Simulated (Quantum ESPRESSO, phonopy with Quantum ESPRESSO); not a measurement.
**AlP (F-43m): a volume series of phonon spectra**

Wanted: mode Grüneisen parameters of AlP and a free-energy fit over volumes.

Measurements to reproduce:
- heat capacity C_P per formula unit 42 J/mol/K and bulk modulus 86 GPa near room temperature (given in “High-Throughput Prediction of Finite-Temperature Properties using the Quasi-Harmonic Approximation”, 2016, arXiv:1603.06924)

Calculated with Quantum ESPRESSO 7.5; DFT PBE, scalar-relativistic, plane waves, GBRV ultrasoft pseudopotentials.

Report form: the programs' logs are mostly left out.

The database entry behind the starting cell differs from later determinations by our own check (0.1 to 0.3 % short, probably kX units), so it need not match the best structure at ambient conditions.

## (1) The starting structure

Symmetry: F-43m, No. 216, cubic system. Conventional cell: a = 5.451 Å, b = 5.451 Å, c = 5.451 Å, α = 90.00°, β = 90.00°, γ = 90.00°. Nearest to Al lie 4 P at 2.36 Å. Nearest to P lie 4 Al at 2.36 Å. Farther neighbours are not listed.

## (2) A first coarse run

Before spending time, one coarse run tells the gap and the pressure of the starting cell.

Contents of probe.in:

```
 &control
    calculation='scf',
    prefix='x',
    outdir='./tmp',
    pseudo_dir='./pseudo',
    tprnfor=.true.,
    tstress=.true.,
    verbosity='high',
 /
 &system
    ibrav=0,
    nat=2,
    ntyp=2,
    ecutwfc=40.0,
    ecutrho=240.0,
    occupations='smearing',
    smearing='gaussian',
    degauss=0.01,
 /
 &electrons
    conv_thr=1.0d-07,
    mixing_beta=0.7,
    electron_maxstep=100,
 /
ATOMIC_SPECIES
 Al     26.9815  Al.upf
 P      30.9738  P.upf
CELL_PARAMETERS angstrom
     0.000000000    2.725500000    2.725500000
     2.725500000    0.000000000    2.725500000
     2.725500000    2.725500000    0.000000000
ATOMIC_POSITIONS crystal
 Al     0.000000000   0.000000000   0.000000000
 P      0.250000000   0.250000000   0.250000000
K_POINTS automatic
 6 6 6 0 0 0
```

The run is started by

```sh
OMP_NUM_THREADS=1 mpirun -n 8 pw.x -nk 8 -in probe.in > probe.out
```

Wall time 1.4 s (8 MPI ranks of Arm Neoverse V2, shared host).

Numbers from this step:

| Quantity | Value |
| --- | --- |
| volume per atom | 20.25 Å³ |
| pressure | 2.652 GPa |
| gap on the k-mesh | 1.569 eV |

The start is under 2.7 GPa at this level and looks like an insulator or semiconductor on this mesh.

## (3) Finding the static equilibrium

Phonons are second derivatives about a minimum, so cell and atoms are relaxed first, inside the symmetry of the start.

Contents of relax.in:

```
 &control
    calculation='vc-relax',
    prefix='x',
    outdir='./tmp',
    pseudo_dir='./pseudo',
    tprnfor=.true.,
    tstress=.true.,
    forc_conv_thr=2.0d-05,
    etot_conv_thr=1.0d-07,
    nstep=40,
 /
 &system
    ibrav=0,
    nat=2,
    ntyp=2,
    ecutwfc=40.0,
    ecutrho=240.0,
    occupations='fixed',
    nbnd=6,
 /
 &electrons
    conv_thr=1.0d-11,
    mixing_beta=0.7,
    electron_maxstep=100,
 /
 &ions
 /
 &cell
    press_conv_thr=0.1,
 /
ATOMIC_SPECIES
 Al     26.9815  Al.upf
 P      30.9738  P.upf
CELL_PARAMETERS angstrom
     0.000000000    2.725500000    2.725500000
     2.725500000    0.000000000    2.725500000
     2.725500000    2.725500000    0.000000000
ATOMIC_POSITIONS crystal
 Al     0.000000000   0.000000000   0.000000000
 P      0.250000000   0.250000000   0.250000000
K_POINTS automatic
 8 8 8 0 0 0
```

The run is started by

```sh
OMP_NUM_THREADS=1 mpirun -n 8 pw.x -nk 8 -in relax.in > relax.out
```

Elapsed: 5.3 s, on 8 MPI ranks; 42 s of CPU time.

Step by step:

```tsv
step	energy less that of the first step (eV)	largest force (eV/Å)	volume (Å³)
1	0.0000	0.0000	40.49
2	-0.0068	0.0000	41.04
3	-0.0097	0.0000	41.64
4	-0.0098	0.0000	41.72
5	-0.0098	0.0000	41.72
6	-0.0098	0.0000	41.72
```

```tsv
conventional cell, symmetrised	before	after	change
a (Å)	5.451	5.505	+1.0 %
b (Å)	5.451	5.505	+1.0 %
c (Å)	5.451	5.505	+1.0 %
volume (Å³/atom)	20.25	20.86	+3.0 %
```

Final coordinates:

```cif
data_structure
_symmetry_space_group_name_H-M 'P 1'
_symmetry_Int_Tables_number 1
_cell_length_a 3.8929
_cell_length_b 3.8929
_cell_length_c 3.8929
_cell_angle_alpha 60.000
_cell_angle_beta 60.000
_cell_angle_gamma 60.000
_cell_volume 41.72
loop_
_atom_site_label
_atom_site_type_symbol
_atom_site_fract_x
_atom_site_fract_y
_atom_site_fract_z
_atom_site_occupancy
Al1 Al 0.00000 0.00000 0.00000 1
P2 P 0.25000 0.25000 0.25000 1
```

Numbers from this step:

```yaml
volume_per_atom: 20.86 Å³
pressure: 0.004 GPa
gap_on_the_k_mesh: 1.63 eV
```

After the last step pw.x solved the final cell once more on a basis chosen for it, which moves the energy without moving the atoms.

## (4) Self-consistent run

A tight ground state at this cell gives the energy and pressure of this member.

Contents of scf.in:

```
 &control
    calculation='scf',
    prefix='x',
    outdir='./tmp',
    pseudo_dir='./pseudo',
    tprnfor=.true.,
    tstress=.true.,
 /
 &system
    ibrav=0,
    nat=2,
    ntyp=2,
    ecutwfc=40.0,
    ecutrho=240.0,
    occupations='fixed',
    nbnd=6,
 /
 &electrons
    conv_thr=1.0d-12,
    mixing_beta=0.7,
    electron_maxstep=100,
 /
ATOMIC_SPECIES
 Al     26.9815  Al.upf
 P      30.9738  P.upf
CELL_PARAMETERS angstrom
     0.000000000    2.752708779    2.752708779
     2.752708779    0.000000000    2.752708779
     2.752708779    2.752708779    0.000000000
ATOMIC_POSITIONS crystal
 Al     0.000000000   0.000000000   0.000000000
 P      0.250000000   0.250000000   0.250000000
K_POINTS automatic
 8 8 8 0 0 0
```

The run is started by

```sh
OMP_NUM_THREADS=1 mpirun -n 8 pw.x -nk 8 -in scf.in > scf.out
```

It took 1.9 s on 8 MPI ranks.

On a basis chosen for the relaxed cell the pressure is 0.004 GPa, small enough for phonons.

## (5) Born charges and dielectric tensor

In a polar crystal the Born charges and ε∞ give the long-range dipole term that a finite supercell misses.

Contents of ph.in:

```
phonons
 &inputph
    prefix='x',
    outdir='./tmp',
    fildyn='x.dyn',
    tr2_ph=1.0d-18,
    epsil=.true.,
 /
0.000000000 0.000000000 0.000000000
```

scf.in is that of step 4.

The run is started by

```sh
OMP_NUM_THREADS=1 mpirun -n 8 ph.x -nk 8 -in ph.in > ph.out
```

Elapsed: 16 s, on 8 MPI ranks.

This step gave:

* Γ frequencies: -3.61, -3.61, -3.61, 427, 427, 427 cm⁻¹ (negative: imaginary)
* Γ symmetry: T_2 G_15 P_4 I+R, T_2 G_15 P_4 I+R, T_2 G_15 P_4 I+R, T_2 G_15 P_4 I+R, T_2 G_15 P_4 I+R, T_2 G_15 P_4 I+R

ε∞:

```
8.37 0.00 0.00
0.00 8.37 0.00
0.00 0.00 8.37
```

Born charge (rows field, columns displacement), before the sum rule (e), principal values of the symmetric part by kind of site:

```tsv
atom	atoms with these values	low	middle	high	mean
Al1	1	2.23	2.23	2.23	2.23
P2	1	-2.28	-2.28	-2.28	-2.28
```

In full for Al1:

```
2.23 0.00 0.00
0.00 2.23 0.00
0.00 0.00 2.23
```

The Born charges sum to zero within 0.044 e; the rest is removed before use. Acoustic frequencies in this log differ from zero by the error of the sum rule, which ph.x does not impose.

## (6) Forces on a displaced cell

One atom (for the harmonic constants) or a pair of atoms (for the cubic ones) is moved by a few hundredths of an ångström; the forces on all atoms give a column of force constants. The threshold is tight because the forces are small.

System of this step: AlP. The cell holds 54 atoms: 27 Al and 27 P. Cell: a = 11.679 Å, b = 11.679 Å, c = 11.679 Å, α = 60.0°, β = 60.0°, γ = 60.0°. It derives from AlP, repeated 3×3×3.

Contents of disp-00001.in:

```
 &control
    calculation='scf',
    prefix='x',
    outdir='./tmp',
    pseudo_dir='./pseudo',
    tprnfor=.true.,
    disk_io='none',
 /
 &system
    ibrav=0,
    nat=54,
    ntyp=2,
    ecutwfc=40.0,
    ecutrho=240.0,
    occupations='fixed',
    nbnd=110,
 /
 &electrons
    conv_thr=1.0d-11,
    mixing_beta=0.7,
    electron_maxstep=100,
 /
ATOMIC_SPECIES
 Al     26.9815  Al.upf
 P      30.9738  P.upf
CELL_PARAMETERS angstrom
     0.000000000    8.258126337    8.258126337
     8.258126337    0.000000000    8.258126337
     8.258126337    8.258126337    0.000000000
ATOMIC_POSITIONS crystal
 Al     0.001712511   0.000000000   0.000000000
 Al     0.333333333   0.000000000   0.000000000
 Al     0.666666667   0.000000000   0.000000000
 Al     0.000000000   0.333333333   0.000000000
 Al     0.333333333   0.333333333   0.000000000
 Al     0.666666667   0.333333333   0.000000000
 Al     0.000000000   0.666666667   0.000000000
 Al     0.333333333   0.666666667   0.000000000
[... 42 atom lines left out ...]
 P      0.750000000   0.416666667   0.750000000
 P      0.083333333   0.750000000   0.750000000
 P      0.416666667   0.750000000   0.750000000
 P      0.750000000   0.750000000   0.750000000
K_POINTS automatic
 2 2 2 0 0 0
```

The run is started by

```sh
OMP_NUM_THREADS=1 mpirun -n 4 pw.x -nk 4 -in disp-00001.in > disp-00001.out
```

Wall time 9.9 min (4 MPI ranks); 39 min of CPU time.

This step gave:

| Item | Value |
| --- | --- |
| gap on the k-mesh | 1.625 eV |

Force (size) by element, in eV/Å:

```tsv
element	atoms	mean	spread (r.m.s.)	least	largest
Al	27	0.014	0.039	0.000	0.211
P	27	0.010	0.025	0.000	0.101
```

The atoms with the largest values:

```tsv
atom	x, y, z (Å)	force (eV/Å)
Al1	0.00, 0.01, 0.01	-0.006, -0.149, -0.149
P28	1.38, 1.38, 1.38	0.051, 0.062, 0.062
P30	1.38, 6.88, 6.88	-0.046, 0.058, 0.058
Al4	2.75, 0.00, 2.75	0.008, -0.012, 0.007
Al10	2.75, 2.75, 0.00	0.008, 0.007, -0.012
Al6	2.75, 5.51, 8.26	-0.008, 0.007, -0.012
Al12	2.75, 8.26, 5.51	-0.008, -0.012, 0.007
P34	6.88, 1.38, 6.88	0.000, 0.011, 0.012
```

At this level the gap is 1.63 eV on the k-mesh of the self-consistent run, which can miss the band edges.

## (7) Forces on a displaced cell

disp-00002.in, as its differences from disp-00001.in of step 6:

```diff
@@ -30,3 +30,3 @@
 ATOMIC_POSITIONS crystal
- Al     0.001712511   0.000000000   0.000000000
+ Al     0.000000000   0.000000000   0.000000000
  Al     0.333333333   0.000000000   0.000000000
@@ -57,3 +57,3 @@
  Al     0.666666667   0.666666667   0.666666667
- P      0.083333333   0.083333333   0.083333333
+ P      0.085045845   0.083333333   0.083333333
  P      0.416666667   0.083333333   0.083333333
```

The run is started by

```sh
OMP_NUM_THREADS=1 mpirun -n 4 pw.x -nk 4 -in disp-00002.in > disp-00002.out
```

It took 11 min on 4 MPI ranks.

## (8) Lattice dynamics at this volume, V/V0 1

This step: DFT PBE, scalar-relativistic, plane waves, GBRV ultrasoft pseudopotentials (phonopy with Quantum ESPRESSO 4.10.0 / 7.5).

Run time: 11 min. Hardware: 8 threads; 81 min of CPU time.

Numbers from this step:

| Item | Value |
| --- | --- |
| point group | -43m |
| highest frequency | 481.9 cm⁻¹ |
| Debye temperature from the second moment | 598 K |
| lowest frequency on the path | 0 cm⁻¹ |
| zero-point energy | 0.1104 eV/cell |
| Γ frequencies | 0, 0, 0, 427.2, 427.2, 427.2 cm⁻¹ (negative: imaginary) |

Phonopy, LO-TO term from ph.x's tensors. The phonon branches at the labelled points (cm⁻¹):

```tsv
point	branch 1	branch 2	branch 3	branch 4	branch 5	branch 6
Γ	0	0	0	427	427	482
halfway	116	116	212	410	410	461
X	148	148	353	391	391	398
halfway	148	163	342	381	392	407
U	145	192	323	364	396	418
jump to K	145	192	323	364	396	418
halfway	95	142	222	416	418	438
Γ	0	0	0	427	427	482
halfway	83	83	209	419	419	454
L	111	111	335	387	409	409
halfway	136	174	314	370	405	418
W	175	178	320	359	406	408
halfway	161	162	335	373	400	405
X	148	148	353	391	391	398
```

Harmonic. Thermo, by row:

```tsv
T (K)	F_vib (meV/atom)	S (J/mol-atom/K)	C_V (J/mol-atom/K)
0	55.18	0	0
50	55.03	1.119	2.941
100	53.53	4.898	8.563
150	49.85	9.346	13.5
200	43.85	13.74	16.99
250	35.66	17.8	19.25
300	25.48	21.44	20.72
350	13.5	24.72	21.71
400	-0.08	27.66	22.4
450	-15.12	30.33	22.89
500	-31.48	32.76	23.26
550	-49.04	34.99	23.54
600	-67.72	37.05	23.75
650	-87.42	38.96	23.92
700	-108.1	40.74	24.06
750	-129.6	42.4	24.17
800	-152	43.96	24.26
850	-175.2	45.44	24.34
900	-199.1	46.83	24.4
950	-223.7	48.15	24.45
1000	-249	49.41	24.5
```

Phonopy on the run's constants, 17x17x17 mesh, Gaussian sigma 3.7 cm⁻¹. The modes by wavenumber; read off at these points; values in 1/cm⁻¹/cell:

```tsv
wavenumber (cm⁻¹)	Al	P
-10.0	0	0
0.0	2.9e-5	3.9e-5
10.0	1.8e-6	1.8e-6
20.0	1.3e-4	1.5e-4
30.0	2.3e-4	2.6e-4
40.0	2.3e-4	2.6e-4
50.0	9.3e-4	0.00107
60.0	8.3e-4	9.6e-4
70.0	0.00144	0.00165
80.0	0.00219	0.00248
90.0	0.00311	0.00351
100.0	0.00408	0.00452
110.0	0.00717	0.00773
120.0	0.00998	0.0105
130.0	0.0121	0.0123
140.0	0.0138	0.0132
150.0	0.0150	0.0135
160.0	0.00983	0.00874
170.0	0.00804	0.00700
180.0	0.00752	0.00644
190.0	0.00713	0.00586
200.0	0.00266	0.00251
210.0	7.5e-4	9.9e-4
220.0	9.9e-4	0.00135
230.0	0.00116	0.00161
240.0	0.00129	0.00179
250.0	0.00173	0.00249
260.0	0.00187	0.00273
270.0	0.00216	0.00333
280.0	0.00238	0.00382
290.0	0.00288	0.00499
300.0	0.00387	0.00784
310.0	0.00504	0.0138
314.1	0.00476	0.0148
320.0	0.00267	0.0103
330.0	9.6e-4	0.00451
340.0	1.7e-4	0.00168
350.0	1.2e-4	5.2e-4
360.0	0.00734	0.00161
370.0	0.0112	0.00404
380.0	0.00876	0.00422
390.0	0.0115	0.00898
400.0	0.0253	0.0250
410.0	0.0410	0.0384
414.5	0.0464	0.0448
420.0	0.0381	0.0369
430.0	0.00719	0.00539
440.0	0.00394	0.00269
450.0	0.00320	0.00226
460.0	0.00283	0.00211
470.0	0.00215	0.00170
480.0	8.4e-4	7.0e-4
490.0	1.4e-5	7.2e-6
500.0	0	0
```

No LO-TO term. Modes at Γ, with each element's share of the kinetic energy:

```tsv
mode	frequency (cm⁻¹)	symmetry	Al %	P %
1	0.0	T2	47	53
2	0.0	T2	47	53
3	0.0	T2	47	53
4	427.2	T2	53	47
5	427.2	T2	53	47
6	427.2	T2	53	47
```

Displacements in mode 6 (427.2 cm⁻¹), the largest set to 1:
```
Al1  1.00  0.00  0.00
P2  -0.87  0.00  0.00
```

No mode is imaginary beyond numerical noise along the path.

The time given is that of the 2 pw.x runs on displaced cells behind this step, not all of which are shown.

## (9) Self-consistent run, V/V0 1.015

This step: DFT PBE, scalar-relativistic, plane waves, GBRV ultrasoft pseudopotentials (Quantum ESPRESSO 7.5).

System of this step: AlP. It takes space group F-43m (No. 216, cubic). The conventional cell has a = 5.533 Å, b = 5.533 Å, c = 5.533 Å, α = 90.00°, β = 90.00°, γ = 90.00°. Al has 4 P at 2.40 Å nearest. Nearest to P lie 4 Al at 2.40 Å. Farther neighbours are not listed.

scf.in: that of step 5 with these lines changed.

```diff
@@ -26,5 +26,5 @@
 CELL_PARAMETERS angstrom
-     0.000000000    2.752708779    2.752708779
-     2.752708779    0.000000000    2.752708779
-     2.752708779    2.752708779    0.000000000
+     0.000000000    2.766404073    2.766404073
+     2.766404073    0.000000000    2.766404073
+     2.766404073    2.766404073    0.000000000
 ATOMIC_POSITIONS crystal
```

The run is started by

```sh
OMP_NUM_THREADS=1 mpirun -n 8 pw.x -nk 8 -in scf.in > scf.out
```

Run time: 1.9 s. Hardware: 8 MPI ranks; 14 s of CPU time.

At this level the gap is 1.66 eV on the k-mesh of the self-consistent run, which can miss the band edges.

## (10) Zone-centre response

ph.in is that of step 5.

scf.in is that of step 9.

The run is started by

```sh
OMP_NUM_THREADS=1 mpirun -n 8 ph.x -nk 8 -in ph.in > ph.out
```

It took 17 s on 8 MPI ranks.

ε∞:

```
8.41 0.00 0.00
0.00 8.41 0.00
0.00 0.00 8.41
```

The Born charges sum to zero within 0.044 e; the rest is removed before use. Acoustic frequencies in this log differ from zero by the error of the sum rule, which ph.x does not impose.

## (11) Forces on a displaced cell

System of this step: AlP. The cell holds 54 atoms: 27 Al and 27 P. Cell: a = 11.737 Å, b = 11.737 Å, c = 11.737 Å, α = 60.0°, β = 60.0°, γ = 60.0°. It derives from AlP, repeated 3×3×3.

disp-00001.in: that of step 6 with these lines changed.

```diff
@@ -26,7 +26,7 @@
 CELL_PARAMETERS angstrom
-     0.000000000    8.258126337    8.258126337
-     8.258126337    0.000000000    8.258126337
-     8.258126337    8.258126337    0.000000000
+     0.000000000    8.299212219    8.299212219
+     8.299212219    0.000000000    8.299212219
+     8.299212219    8.299212219    0.000000000
 ATOMIC_POSITIONS crystal
- Al     0.001712511   0.000000000   0.000000000
+ Al     0.001704033   0.000000000   0.000000000
  Al     0.333333333   0.000000000   0.000000000
```

The run is started by

```sh
OMP_NUM_THREADS=1 mpirun -n 4 pw.x -nk 4 -in disp-00001.in > disp-00001.out
```

The job ended after 12 min (4 MPI ranks; 49 min of CPU time).

## (12) Phonons, V/V0 1.015

This step: DFT PBE, scalar-relativistic, plane waves, GBRV ultrasoft pseudopotentials (phonopy with Quantum ESPRESSO 4.10.0 / 7.5).

Wall time 12 min (8 threads); 1.6 h of CPU time.

Phonopy, LO-TO term from ph.x's tensors. Phonon branches along the path, in cm⁻¹:

```tsv
point	branch 1	branch 2	branch 3	branch 4	branch 5	branch 6
Γ	0	0	0	420	420	475
halfway	117	117	209	401	401	454
X	150	150	347	381	381	393
halfway	150	164	336	374	382	398
U	148	193	318	357	386	409
jump to K	148	193	318	357	386	409
halfway	96	142	219	408	410	431
Γ	0	0	0	420	420	475
halfway	84	84	206	411	411	447
L	113	113	332	378	400	400
halfway	138	175	311	362	396	408
W	176	180	314	353	397	398
halfway	162	164	330	367	391	396
X	150	150	347	381	381	393
```

No mode is imaginary beyond numerical noise along the path. The highest zone-centre mode (no LO–TO term) moved by -1.8 % for a volume change of +1.5 %.

The time given is that of the 2 pw.x runs on displaced cells behind this step, not all of which are shown.

## (13) Ground state at this cell, V/V0 0.985

This step: DFT PBE, scalar-relativistic, plane waves, GBRV ultrasoft pseudopotentials (Quantum ESPRESSO 7.5).

System of this step: AlP. Symmetry: F-43m, No. 216, cubic system. Conventional cell: a = 5.478 Å, b = 5.478 Å, c = 5.478 Å, α = 90.00°, β = 90.00°, γ = 90.00°. Al has 4 P at 2.37 Å nearest. Nearest to P lie 4 Al at 2.37 Å. Farther neighbours are not listed.

scf.in: that of step 10 with these lines changed.

```diff
@@ -26,5 +26,5 @@
 CELL_PARAMETERS angstrom
-     0.000000000    2.766404073    2.766404073
-     2.766404073    0.000000000    2.766404073
-     2.766404073    2.766404073    0.000000000
+     0.000000000    2.738875838    2.738875838
+     2.738875838    0.000000000    2.738875838
+     2.738875838    2.738875838    0.000000000
 ATOMIC_POSITIONS crystal
```

The run is started by

```sh
OMP_NUM_THREADS=1 mpirun -n 8 pw.x -nk 8 -in scf.in > scf.out
```

Wall time 1.9 s (8 MPI ranks).

The run ends at a pressure of 1.29 GPa.

## (14) Zone-centre response

ph.in is that of step 10.

scf.in is that of step 13.

The run is started by

```sh
OMP_NUM_THREADS=1 mpirun -n 8 ph.x -nk 8 -in ph.in > ph.out
```

Wall time 16 s (8 MPI ranks).

The Born charges sum to zero within 0.044 e; the rest is removed before use. Acoustic frequencies in this log differ from zero by the error of the sum rule, which ph.x does not impose.

## (15) Forces on a displaced cell

System of this step: AlP. The cell holds 54 atoms: 27 Al and 27 P. Cell: a = 11.620 Å, b = 11.620 Å, c = 11.620 Å, α = 60.0°, β = 60.0°, γ = 60.0°. It derives from AlP, repeated 3×3×3.

disp-00001.in: that of step 11 with these lines changed.

```diff
@@ -26,7 +26,7 @@
 CELL_PARAMETERS angstrom
-     0.000000000    8.299212219    8.299212219
-     8.299212219    0.000000000    8.299212219
-     8.299212219    8.299212219    0.000000000
+     0.000000000    8.216627514    8.216627514
+     8.216627514    0.000000000    8.216627514
+     8.216627514    8.216627514    0.000000000
 ATOMIC_POSITIONS crystal
- Al     0.001704033   0.000000000   0.000000000
+ Al     0.001721161   0.000000000   0.000000000
  Al     0.333333333   0.000000000   0.000000000
```

The run is started by

```sh
OMP_NUM_THREADS=1 mpirun -n 4 pw.x -nk 4 -in disp-00001.in > disp-00001.out
```

Run time: 11 min. Hardware: 4 MPI ranks.

## (16) Lattice dynamics at this volume, V/V0 0.985

This step: DFT PBE, scalar-relativistic, plane waves, GBRV ultrasoft pseudopotentials (phonopy with Quantum ESPRESSO 4.10.0 / 7.5).

It took 11 min on 8 threads.

Phonopy, LO-TO term from ph.x's tensors. Phonon branches along the path, in cm⁻¹:

```tsv
point	branch 1	branch 2	branch 3	branch 4	branch 5	branch 6
Γ	0	0	0	435	435	489
halfway	115	115	216	419	419	468
X	145	145	359	401	401	404
halfway	145	160	348	388	402	416
U	143	190	329	370	406	427
jump to K	143	190	329	370	406	427
halfway	93	142	225	425	427	445
Γ	0	0	0	435	435	489
halfway	81	81	212	427	427	462
L	109	109	337	396	418	418
halfway	134	173	318	378	414	427
W	174	176	326	365	416	418
halfway	159	160	341	380	410	414
X	145	145	359	401	401	404
```

No mode is imaginary beyond numerical noise along the path. The highest zone-centre mode (no LO–TO term) moved by +1.8 % for a volume change of -1.5 %.

The time given is that of the 2 pw.x runs on displaced cells behind this step, not all of which are shown.

## (17) Ground state at this cell, V/V0 1.03

This step: DFT PBE, scalar-relativistic, plane waves, GBRV ultrasoft pseudopotentials (Quantum ESPRESSO 7.5).

System of this step: AlP. The structure is cubic, space group F-43m (No. 216). The conventional cell has a = 5.560 Å, b = 5.560 Å, c = 5.560 Å, α = 90.00°, β = 90.00°, γ = 90.00°. Nearest to Al lie 4 P at 2.41 Å. Nearest to P lie 4 Al at 2.41 Å. Farther neighbours are not listed.

scf.in: that of step 14 with these lines changed.

```diff
@@ -26,5 +26,5 @@
 CELL_PARAMETERS angstrom
-     0.000000000    2.738875838    2.738875838
-     2.738875838    0.000000000    2.738875838
-     2.738875838    2.738875838    0.000000000
+     0.000000000    2.779965094    2.779965094
+     2.779965094    0.000000000    2.779965094
+     2.779965094    2.779965094    0.000000000
 ATOMIC_POSITIONS crystal
```

The run is started by

```sh
OMP_NUM_THREADS=1 mpirun -n 8 pw.x -nk 8 -in scf.in > scf.out
```

It took 2 s on 8 MPI ranks; 15 s of CPU time.

The run ends at a pressure of -2.29 GPa.

[end of part 1 of 2]

[Logs are printed without paths, hosts, clocks, repeated set-up lines and the standing remarks that a program may print on its own settings, such as how far it seeks lower states.]

[Hosts, paths, dates, database ids (printed as entryN), source tags and the programs' standing remarks are cut or masked in the printed files.]

[A step with changed settings may run another functional than the one named; its input shows which.]

[Pressures of single members of a volume series are the stress at the run's cutoff; with an incomplete basis they can lie off −dE/dV of the same runs, and they are not shown converged.]
